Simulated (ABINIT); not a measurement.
# BP (F-43m): G0W0 in ABINIT against the wavefunction cutoff in GW, part 2 of 2

How does the gap of BP (F-43m) converge in the wavefunction cutoff in GW?

ABINIT 10.8.3; PBE and many-body steps on it, plane waves. Known limits of the many-body steps: not at the basis limit.

So far. Step 2 (Screening, 6×6×6 mesh, 17 bands, screening to 106.1 eV): Local fields lower ε∞ by 9 %. Step 5 (17 Ha): The gap on the mesh goes from 1.35 eV to 1.92 eV, a correction of +0.57 eV.

**6. Screening, 6×6×6 mesh, 17 bands, screening to 106.1 eV**

This step: RPA screening on PBE, plane waves, norm-conserving pseudopotentials.

The input, run.abi:

```
acell 3*1.0 Angstrom
rprim 
  0.000000000000 2.269000000000 2.269000000000
  2.269000000000 0.000000000000 2.269000000000
  2.269000000000 2.269000000000 0.000000000000
ntypat 2
znucl 5 15
natom 2
typat 1 2
xred 
  0.000000000000 0.000000000000 0.000000000000
  0.250000000000 0.250000000000 0.250000000000
pp_dirpath "pseudos"
pseudos "B.upf, P.upf"
ecut 34
ngkpt 6 6 6
nshiftk 1
shiftk 0 0 0
kptopt 1
chksymbreak 0
istwfk *1
occopt 1
irdwfk 1
optdriver 3
nband 17
ecuteps 3.9
inclvkb 2
awtr 1
symchi 1
ecutwfn 25.5
indata_prefix "in"
outdata_prefix "out"
tmpdata_prefix "tmp"
```

Launch:

```console
> OMP_NUM_THREADS=1 mpirun -n 4 abinit run.abi > log
```

What it wrote:

```text
.Version 10.8.3 of ABINIT. v10.8.2 released Aug 2026.

 Symmetries : space group F-4 3 m (#216); Bravais cF (face-center cubic)
[... echo of the input left out ...]
== DATASET  1 ==================================================================
-   mpi_nproc: 4, omp_nthreads: 1 (-1 if OMP is not activated)

--- !DatasetInfo
iteration_state: {dtset: 1, }
dimensions: {natom: 2, nkpt: 16, mband: 17, nsppol: 1, nspinor: 1, nspden: 1, mpw: 982, }
cutoff_energies: {ecut:  25.5, pawecutdg:  -1.0, }
[...]
--------------------------------------------------------------------------------
[... chi0 elements left out ...]
 For q-point:  0.000010 0.000020 0.000030
  dielectric constant =   9.7035
  dielectric constant without local fields =  10.6364

  Average fulfillment of the sum rule on Im[epsilon] for q-point    1 :     35.66  [%]
[... wings left out ...]
  q-point number  2        q = ( 0.166667, 0.000000, 0.000000) [r.l.u.]
--------------------------------------------------------------------------------
[... chi0 elements left out ...]
  Average fulfillment of the sum rule on Im[epsilon] for q-point    2 :     79.84  [%]

 [... 14 further q-points ...]
```

The job ended after 6.5 s (4 MPI ranks of Arm Neoverse N1, shared host; peak memory 0.33 GiB).

This step gave:

* ε∞ with local fields, on this mesh, along the program's q direction: 9.704
* the same without local fields: 10.64
* plasma frequency: 21.73 eV
* plane waves in the screening matrix: 59

**7. 25.5 Ha**

This step: G0W0 on PBE, plane waves, norm-conserving pseudopotentials.

Changes to run.abi since step 6:

```diff
@@ -23,8 +23,17 @@
 irdwfk 1
-optdriver 3
+optdriver 4
 nband 17
+gwcalctyp 0
+ecutsigx 25.5
+symsigma 1
+nkptgw 2
+kptgw 
+  0.0000000000 0.0000000000 0.0000000000
+  0.5000000000 0.5000000000 0.0000000000
+bdgw 
+  2 7
+  3 6
 ecuteps 3.9
-inclvkb 2
-awtr 1
-symchi 1
+irdscr 1
+ppmodel 1
 ecutwfn 25.5
```

What it wrote:

```text
.Version 10.8.3 of ABINIT. v10.8.2 released Aug 2026.

 Symmetries : space group F-4 3 m (#216); Bravais cF (face-center cubic)
[... echo of the input left out ...]
== DATASET  1 ==================================================================
-   mpi_nproc: 4, omp_nthreads: 1 (-1 if OMP is not activated)

--- !DatasetInfo
iteration_state: {dtset: 1, }
dimensions: {natom: 2, nkpt: 16, mband: 17, nsppol: 1, nspinor: 1, nspden: 1, mpw: 982, }
cutoff_energies: {ecut:  25.5, pawecutdg:  -1.0, }
[...]
Band     E0 <VxcDFT>   SigX SigC(E0)      Z dSigC/dE  Sig(E)    E-E0       E
[...]
5   8.613 -10.826  -6.523  -3.358   0.812  -0.232 -10.059   0.767   9.379
        6   8.933 -10.681  -6.271  -3.399   0.817  -0.224  -9.856   0.825   9.758

== END DATASET(S) ==============================================================
================================================================================

 -outvars: echo values of variables after computation  --------
           etotal      0.0000000000E+00
            nband          17
             nkpt          16
          spgroup         216
 [... the other variables as echoed above ...]

 Calculation completed.
```

Run time: 3.3 s. Hardware: 4 MPI ranks; peak memory 0.36 GiB.

Numbers from this step:

```
G0W0 gap on the points computed              : 1.925 eV
starting gap on the mesh                     : 1.347 eV
k of the valence top                         : 0, 0, 0
k of the conduction bottom                   : 0.5, 0.5, 0
least direct G0W0 gap on the computed points : 4.264 eV
```

Against the run before, the gap moves by +0.004 eV.

**8. Screening, 6×6×6 mesh, 17 bands, screening to 106.1 eV**

This step: RPA screening on PBE, plane waves, norm-conserving pseudopotentials.

Changes to run.abi since step 7:

```diff
@@ -23,18 +23,8 @@
 irdwfk 1
-optdriver 4
+optdriver 3
 nband 17
-gwcalctyp 0
-ecutsigx 25.5
-symsigma 1
-nkptgw 2
-kptgw 
-  0.0000000000 0.0000000000 0.0000000000
-  0.5000000000 0.5000000000 0.0000000000
-bdgw 
-  2 7
-  3 6
 ecuteps 3.9
-irdscr 1
-ppmodel 1
-ecutwfn 25.5
+inclvkb 2
+awtr 1
+symchi 1
 indata_prefix "in"
```

What it wrote:

```text
.Version 10.8.3 of ABINIT. v10.8.2 released Aug 2026.

 Symmetries : space group F-4 3 m (#216); Bravais cF (face-center cubic)
[... echo of the input left out ...]
== DATASET  1 ==================================================================
-   mpi_nproc: 4, omp_nthreads: 1 (-1 if OMP is not activated)

--- !DatasetInfo
iteration_state: {dtset: 1, }
dimensions: {natom: 2, nkpt: 16, mband: 17, nsppol: 1, nspinor: 1, nspden: 1, mpw: 1524, }
cutoff_energies: {ecut:  34.0, pawecutdg:  -1.0, }
[...]
--------------------------------------------------------------------------------
[... chi0 elements left out ...]
 For q-point:  0.000010 0.000020 0.000030
  dielectric constant =   9.7033
  dielectric constant without local fields =  10.6362

  Average fulfillment of the sum rule on Im[epsilon] for q-point    1 :     35.66  [%]
[... wings left out ...]
  q-point number  2        q = ( 0.166667, 0.000000, 0.000000) [r.l.u.]
--------------------------------------------------------------------------------
[... chi0 elements left out ...]
  Average fulfillment of the sum rule on Im[epsilon] for q-point    2 :     79.84  [%]

 [... 14 further q-points ...]
```

The job ended after 13 s (4 MPI ranks; peak memory 0.41 GiB; 50 s of CPU time).

Numbers from this step:

```
ε∞ with local fields, on this mesh, along the program's q direction : 9.703
the same without local fields                                       : 10.64
plasma frequency                                                    : 21.73 eV
plane waves in the screening matrix                                 : 59
```

**9. 34 Ha**

This step: G0W0 on PBE, plane waves, norm-conserving pseudopotentials.

Changes to run.abi since step 8:

```diff
@@ -23,8 +23,17 @@
 irdwfk 1
-optdriver 3
+optdriver 4
 nband 17
+gwcalctyp 0
+ecutsigx 34
+symsigma 1
+nkptgw 2
+kptgw 
+  0.0000000000 0.0000000000 0.0000000000
+  0.5000000000 0.5000000000 0.0000000000
+bdgw 
+  2 7
+  3 6
 ecuteps 3.9
-inclvkb 2
-awtr 1
-symchi 1
+irdscr 1
+ppmodel 1
 indata_prefix "in"
```

What it wrote:

```text
.Version 10.8.3 of ABINIT. v10.8.2 released Aug 2026.

 Symmetries : space group F-4 3 m (#216); Bravais cF (face-center cubic)
[... echo of the input left out ...]
== DATASET  1 ==================================================================
-   mpi_nproc: 4, omp_nthreads: 1 (-1 if OMP is not activated)

--- !DatasetInfo
iteration_state: {dtset: 1, }
dimensions: {natom: 2, nkpt: 16, mband: 17, nsppol: 1, nspinor: 1, nspden: 1, mpw: 1524, }
cutoff_energies: {ecut:  34.0, pawecutdg:  -1.0, }
[...]
Band     E0 <VxcDFT>   SigX SigC(E0)      Z dSigC/dE  Sig(E)    E-E0       E
[...]
5   8.613 -10.826  -6.523  -3.358   0.812  -0.232 -10.060   0.767   9.380
        6   8.933 -10.680  -6.271  -3.399   0.817  -0.224  -9.856   0.825   9.757

== END DATASET(S) ==============================================================
================================================================================

 -outvars: echo values of variables after computation  --------
           etotal      0.0000000000E+00
            nband          17
             nkpt          16
          spgroup         216
 [... the other variables as echoed above ...]

 Calculation completed.
```

The job ended after 3.7 s (4 MPI ranks; peak memory 0.43 GiB; 15 s of CPU time).

This step gave:

```yaml
g0w0_gap_on_the_points_computed: 1.927 eV
starting_gap_on_the_mesh: 1.347 eV
k_of_the_valence_top: 0, 0, 0
k_of_the_conduction_bottom: 0.5, 0.5, 0
least_direct_g0w0_gap_on_the_computed_points: 4.265 eV
```

Against the run before, the gap moves by +0.002 eV.

**10. Side by side**

Times are wall times on 4 MPI ranks of Arm Neoverse N1, shared host, good to a factor of about two. A run's time includes the screening step that it read.

```tsv
run	mesh	bands	screening cutoff (eV)	DFT gap (eV)	gap on the mesh (eV)	direct (eV)	ε∞ used	time
10.2 Ha	6×6×6	17	106.1	1.347	1.909	4.258	9.78	7.6 s
17 Ha	6×6×6	17	106.1	1.347	1.921	4.262	9.71	7.7 s
25.5 Ha	6×6×6	17	106.1	1.347	1.925	4.264	9.70	9.8 s
34 Ha	6×6×6	17	106.1	1.347	1.927	4.265	9.70	16 s
```

**11. Outcome**

| Item | Value |
| --- | --- |
| 10.2 Ha | 1.909 eV |
| 17 Ha | 1.921 eV |
| 25.5 Ha | 1.925 eV |
| 34 Ha | 1.927 eV |
| known limits | not at the basis limit |

In words: The setting moved: wavefunction cutoff in GW. From 10.2 Ha to 34 Ha the gap moves by +0.02 eV, for 2.2 times the time. It holds to 0.03 eV from 10.2 Ha on. Bands and screening cutoff are coupled, so a series along one setting does not show full convergence. The exchange cutoff follows the wavefunction cutoff here. Bands and cutoff are finite, so the gap is not at the basis limit. The miss can reach some tenths of an eV and take either sign; the mesh is an error of its own. In the G0W0 runs levels were corrected at 2 k points alone, so a gap called «on the mesh» is the least over those, and an edge elsewhere would be missed.

[Paths, hosts, dates, memory and timing lines, banners, echoed tables and standing remarks are left out of the program output.]

[Logs are printed without paths, hosts, clocks, repeated set-up lines and the standing remarks that a program may print on its own settings, such as how far it seeks lower states.]

[Runs of the session that timed out or met a known fault of the program may be left out.]

[Hosts, paths, dates, database ids (printed as entryN), source tags and the programs' standing remarks are cut or masked in the printed files.]

[G0W0 gaps are taken among the corrected bands and points alone; a level outside them can change the order at an edge.]

[Where the unnamed code stands beside ABINIT at settings called matched, ABINIT's density can come from a denser mesh and the files from another edition; pairs whose starting gaps differed by over 0.03 eV were left out, so agreement reads better than it is.]
